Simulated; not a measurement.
## Optical spectrum of W2C, level by level

How far do the settings move the optical read-outs of W2C?

Program: an electronic-structure code. Level of theory: DFT, PBE, plane-wave PAW, default files, scalar-relativistic, independent-particle optical response without local fields. Results are calculated unless marked as measured.

## Step 1: Set-up

The structure is trigonal, space group P-3m1 (No. 164). The conventional cell has a = 3.070 Å, b = 3.070 Å, c = 4.678 Å, α = 90.00°, β = 90.00°, γ = 120.00°. W has 3 C at 2.13 Å nearest. Nearest to C lie 6 W at 2.13 Å. Farther neighbours are not listed.

## Step 2: Spectrum

With the density converged, the vertical transitions are summed over the zone.

The input, input.yaml:

```yaml
crystal:
  lattice:
    - [3.070045642, 0.0, 0.0]
    - [-1.535022821, 2.6587375167, 0.0]
    - [0.0, 0.0, 4.678428]
  atoms:
    - { symbol: W, position: [0.6666666667, 0.3333333333, 0.253669] }
    - { symbol: W, position: [0.3333333333, 0.6666666667, 0.746331] }
    - { symbol: C, position: [0.0, 0.0, 0.0] }
kpoints:
  mp_grid: { grid: [11, 11, 6] }
scf:
  occupations: { method: fermi_dirac, width: 0.05 }
hamiltonian:
  xc: pbe
  pseudopotentials: { kind: paw }
output:
  optics:
    e_range: [0, 20]
    de: 0.05
    sigma: 0.1
    drude_damping: 0.03
    nscf_kmesh: { grid: [15, 15, 7] }
    bands: { spectra_wanted_up_to: 20 }
```

Started as:

```sh
> dft run input.yaml --threads 4 --pin off --max-ram 8192MiB --backend cpu --events-out ev --progress --plain --runs-dir out
```

Numbers of over 12 decimals in the logs are rounded to 6 here.

What it wrote:

```text
[...]
Crystal: 3 atoms, lattice volume = 38.187 Å³
Basis set: ecut = 420 eV, 735 PW (Γ)
Bands: 20, of which v1, the nominal top of the filled ones, is band 16 counted from 1 (15 counted from 0)
[...]
Space group: P-3m1 (ITA 164), of the structure as read, at distance tolerance 3.4e-5 Å
k-points: 84 of 726
[...]
SCF 1 converged in 8 iterations: F = -21020.476443 eV  dr2 = 4.54e-12
[...]
SCF converged after 8 iterations
Free energy (F): -21020.476443 eV
[...]
Fermi energy:    21.281312 eV
[...]
(head of the table of spectra)
# intraband_term = drude
# n_periodic_directions = 3
# eps1_interband_at_0(xx yy zz xy xz yz) = 138.345931 138.345931 72.758875 0.000000 0.000000 -0.000000
# eps1_interband_at_0_completed(xx yy zz) = 138.393037 138.393037 72.807608
# k_sum = mesh_cells
# eps2_relative_error = 0.0014
# drude_weight_relative_error = 0.0061
# eps1_interband_at_0_relative_error = 0.0136
# f_sum_interband_n_eff(xx yy zz) = 27.277600 27.277600 26.571880
# f_sum_interband_n_eff_momentum_only(xx yy zz) = 21.435953 21.435953 20.940201
# fermi_ev = 21.339808
# fermi_mp_grid = 15 15 7
# fermi_mp_shift = 0 0 0
# occupation_method = fermi_dirac
# smearing_width_ev = 5e-2
# drude_damping_ev = 3e-2
# drude_plasma_energy_squared_ev2(xx yy zz xy xz yz) = 40.740371 40.740371 62.556050 -0.000000 -0.000000 -0.000000
# drude_plasma_energy_ev(xx yy zz) = 6.382818 6.382818 7.909238
# f_sum_intraband_n_eff(xx yy zz) = 1.128316 1.128316 1.732507
# f_sum_n_eff(xx yy zz) = 28.405916 28.405916 28.304386 of n_electrons = 32.000000
```

It took 58 s on 4 threads of Intel Xeon Platinum 8488C (Sapphire Rapids), shared host; peak memory 1.4 GiB; 3.8 min of CPU time.

This step gave:

| Quantity | Value |
| --- | --- |
| main peak of the optical conductivity above 1 eV, first axis | 4.397 eV |
| Drude plasma energy, first axis | 6.383 eV |
| bands summed | 43 |
| spectra valid up to | 31.18 eV |
| program's estimate of the k-sum error in Im epsilon | 0.14 % |
| electrons in the f-sum | 28.41 |

The Im ε has structure finer than the step of the table below, so its rows give means over 0.5 eV, whole bins alone (the curve runs from 0.3 to 20 eV). Peaks (eV: height): E ∥ x or y 0.80: 73.6; E ∥ z 0.75: 61.1, 2.20: 29.7.

Im ε against photon energy; means over each step:

```tsv
photon energy (eV)	E ∥ x or y	E ∥ z
1.0	54.6	38.9
1.5	32.6	22.2
2.0	21.2	19.4
2.5	13.6	17.0
3.0	15.2	15.3
3.5	16.6	15.5
4.0	18.7	11.5
4.5	17.3	11.3
5.0	15.2	10.2
5.5	10.8	10.3
6.0	8.94	11.1
6.5	7.81	12.3
7.0	5.81	10.8
7.5	6.85	10.7
8.0	6.60	8.75
8.5	6.36	7.36
9.0	6.52	5.71
9.5	6.22	5.46
10.0	6.20	4.93
10.5	4.63	4.10
11.0	3.63	3.41
11.5	3.43	2.90
12.0	3.28	2.93
12.5	3.62	3.29
13.0	3.97	3.57
13.5	3.36	3.54
14.0	2.89	3.43
14.5	3.20	4.03
15.0	2.69	3.44
15.5	1.82	2.29
16.0	1.52	1.73
16.5	1.35	1.50
17.0	1.20	1.08
17.5	1.15	1.00
18.0	0.984	0.905
18.5	0.889	0.727
19.0	0.942	0.706
19.5	0.990	0.768
```

## Step 3: Functional LDA

The cell stays as it is, so only the potential changes with the functional.

This step: DFT, LDA, plane-wave PAW, default files, scalar-relativistic, independent-particle optical response without local fields.

input.yaml, as its differences from that of step 2:

```diff
@@ -14,3 +14,3 @@
 hamiltonian:
-  xc: pbe
+  xc: lda
   pseudopotentials: { kind: paw }
```

What it wrote:

```text
[...]
Crystal: 3 atoms, lattice volume = 38.187 Å³
Basis set: ecut = 420 eV, 735 PW (Γ)
Bands: 20, of which v1, the nominal top of the filled ones, is band 16 counted from 1 (15 counted from 0)
[...]
k-points: 84 of 726
[...]
SCF 1 converged in 8 iterations: F = -20502.682682 eV  dr2 = 2.22e-12
[...]
SCF converged after 8 iterations
Free energy (F): -20502.682682 eV
[...]
Fermi energy:    20.908433 eV
[...]
(head of the table of spectra)
# intraband_term = drude
# n_periodic_directions = 3
[...]
# eps1_interband_at_0_completed(xx yy zz) = 137.223571 137.223571 73.263862
# k_sum = mesh_cells
# eps2_relative_error = 0.0013
# drude_weight_relative_error = 0.0066
# eps1_interband_at_0_relative_error = 0.0152
# f_sum_interband_n_eff(xx yy zz) = 27.285180 27.285180 26.575322
# f_sum_interband_n_eff_momentum_only(xx yy zz) = 21.449872 21.449872 20.949747
# fermi_ev = 20.965068
# fermi_mp_grid = 15 15 7
# fermi_mp_shift = 0 0 0
# occupation_method = fermi_dirac
# smearing_width_ev = 5e-2
# drude_damping_ev = 3e-2
[...]
# drude_plasma_energy_ev(xx yy zz) = 6.361948 6.361948 7.890093
# f_sum_intraband_n_eff(xx yy zz) = 1.120949 1.120949 1.724130
# f_sum_n_eff(xx yy zz) = 28.406129 28.406129 28.299452 of n_electrons = 32.000000
```

Elapsed: 58 s, on 4 threads; peak memory 1.4 GiB.

Read-outs, printed or worked out from the files:

```
main peak of the optical conductivity above 1 eV, first axis : 4.366 eV
Drude plasma energy, first axis                              : 6.362 eV
spectra valid up to                                          : 31.24 eV
program's estimate of the k-sum error in Im epsilon          : 0.13 %
```

The Im ε, E ∥ x or y has structure finer than the step of the table below, so its rows give means over 0.5 eV, whole bins alone (the curve runs from 0.3 to 20 eV). Peaks (eV: height): base run 0.80: 73.6; functional LDA 0.85: 70.0.

The runs together, line E ∥ x or y. The Im ε, E ∥ x or y by photon energy; means over each step:

```tsv
photon energy (eV)	base run	functional LDA
1.0	54.6	54.4
1.5	32.6	33.2
2.0	21.2	21.6
2.5	13.6	14.1
3.0	15.2	15.5
3.5	16.6	17.5
4.0	18.7	19.4
4.5	17.3	17.7
5.0	15.2	15.1
5.5	10.8	10.5
6.0	8.94	9.13
6.5	7.81	7.40
7.0	5.81	5.82
7.5	6.85	6.94
8.0	6.60	6.61
8.5	6.36	6.42
9.0	6.52	6.58
9.5	6.22	6.29
10.0	6.20	5.89
10.5	4.63	4.39
11.0	3.63	3.52
11.5	3.43	3.34
12.0	3.28	3.22
12.5	3.62	3.54
13.0	3.97	3.75
13.5	3.36	3.41
14.0	2.89	2.90
14.5	3.20	3.10
15.0	2.69	2.86
15.5	1.82	1.81
16.0	1.52	1.42
16.5	1.35	1.31
17.0	1.20	1.21
17.5	1.15	1.17
18.0	0.984	0.990
18.5	0.889	0.895
19.0	0.942	0.951
19.5	0.990	0.995
```

The conductivity's main peak above 1 eV goes from 4.40 to 4.37 eV and the Drude plasma energy along the first axis goes from 6.38 to 6.36 eV, at about the same cost.

## Step 4: Spin-orbit coupling

Does spin-orbit coupling matter here? It needs spinor wave functions, so it costs several times more.

This step: DFT, PBE, plane-wave PAW, default files, with spin-orbit coupling, independent-particle optical response without local fields.

input.yaml, as its differences from that of step 3:

```diff
@@ -14,4 +14,7 @@
 hamiltonian:
-  xc: lda
-  pseudopotentials: { kind: paw }
+  xc: pbe
+  pseudopotentials: { kind: paw_fr }
+magnetization:
+  noncollinear: true
+  spin_orbit: true
 output:
```

What it wrote:

```text
[...]
Crystal: 3 atoms, lattice volume = 38.187 Å³
Basis set: ecut = 420 eV, 735 PW (Γ)
Bands: 40, of which v1, the nominal top of the filled ones, is band 32 counted from 1 (31 counted from 0)
[...]
k-points: 84 of 726
[...]
SCF 1 converged in 10 iterations: F = -21069.720629 eV  dr2 = 4.43e-13
[...]
SCF converged after 10 iterations
Magnetization: |M| = 0.0000 μB,  M = (+0.0000, +0.0000, +0.0000) μB
[...]
Free energy (F): -21069.720629 eV
[...]
Fermi energy:    21.306308 eV
[...]
(head of the table of spectra)
# intraband_term = drude
# n_periodic_directions = 3
[...]
# eps1_interband_at_0_completed(xx yy zz) = 123.337988 123.337988 66.469223
# k_sum = mesh_cells
# eps2_relative_error = 0.0013
# drude_weight_relative_error = 0.0076
# eps1_interband_at_0_relative_error = 0.0103
# f_sum_interband_n_eff(xx yy zz) = 27.340493 27.340493 26.654487
# f_sum_interband_n_eff_momentum_only(xx yy zz) = 21.577305 21.577305 21.102554
# fermi_ev = 21.368120
# fermi_mp_grid = 15 15 7
# fermi_mp_shift = 0 0 0
# occupation_method = fermi_dirac
# smearing_width_ev = 5e-2
# drude_damping_ev = 3e-2
[...]
# drude_plasma_energy_ev(xx yy zz) = 6.196114 6.196114 7.713184
# f_sum_intraband_n_eff(xx yy zz) = 1.063272 1.063272 1.647681
# f_sum_n_eff(xx yy zz) = 28.403766 28.403766 28.302168 of n_electrons = 32.000000
```

Wall time 8.7 min (4 threads); peak memory 4.4 GiB; 34 min of CPU time.

Read-outs, printed or worked out from the files:

- main peak of the optical conductivity above 1 eV, first axis: 4.410 eV
- Drude plasma energy, first axis: 6.196 eV
- bands summed: 86
- spectra valid up to: 31.22 eV
- electrons in the f-sum: 28.40

The Im ε, E ∥ x or y has structure finer than the step of the table below, so its rows give means over 1 eV, whole bins alone (the curve runs from 0.3 to 20 eV). Peaks (eV: height): base run 0.8: 73.6.

The runs together, line E ∥ x or y. Im ε, E ∥ x or y against photon energy; means over each step:

```tsv
photon energy (eV)	base run	spin-orbit coupling
1	51.8	55.5
2	21.7	20.8
3	14.9	14.5
4	18.2	17.9
5	14.5	14.6
6	9.15	9.09
7	6.36	6.49
8	6.70	6.65
9	6.32	6.27
10	5.94	5.98
11	3.75	3.86
12	3.34	3.35
13	3.83	3.83
14	3.06	3.14
15	2.61	2.51
16	1.52	1.57
17	1.23	1.24
18	0.991	0.996
19	0.937	0.957
```

The conductivity's main peak above 1 eV goes from 4.40 to 4.41 eV and the Drude plasma energy along the first axis goes from 6.38 to 6.20 eV, at 9.0 times the base run's time.

## Step 5: The ladder

Times are for 4 threads of Intel Xeon Platinum 8488C (Sapphire Rapids), shared host. The series side by side:

```tsv
no.	run	Drude plasma energy, first axis (eV)	main peak of the optical conductivity above 1 eV, first axis (eV)	time	memory (GiB)
1	spectrum	6.383	4.397	58 s	1.4
2	functional LDA	6.362	4.366	58 s	1.4
3	spin-orbit coupling	6.196	4.410	8.7 min	4.4
```

## Step 6: Outcome

- main peak of the optical conductivity above 1 eV, first axis: 4.40 eV
- Drude plasma energy, first axis: 6.38 eV

What this shows: The Drude plasma energy along the first axis moves most in “spin-orbit coupling” (-3 %). It changes by under 1 % in “functional LDA”. Along x the bare Drude plasma energy is 6.4 eV; Re ε first rises through zero at 2.55 eV, far lower, because interband transitions screen the carriers. Im ε is 13 there, so the loss peak at that energy is weak. Across the runs of step 5 the Drude plasma energy, first axis runs from 6.20 eV (spin-orbit coupling) to 6.38 eV (spectrum), while the wall time spans a factor of 9.0. In the base run ε includes the program's bounded estimate of what the bands above those summed add. The carriers' damping of 0.03 eV is typed, not computed; at 0.8 eV the carriers give 3 % of Im ε along the first axis; the rest comes from the sum over bands, which at low energy also holds close bands and the noise of the mesh. Spin-orbit coupling is left out of the base run although heavy atoms are present. The Fermi-Dirac width of 0.05 eV acts as an electron temperature of 580 K in the carriers' term.

[Logs are printed without paths, hosts, clocks, repeated set-up lines and the standing remarks that a program may print on its own settings, such as how far it seeks lower states.]

[Hosts, paths, dates, database ids (printed as entryN), source tags and the programs' standing remarks are cut or masked in the printed files.]
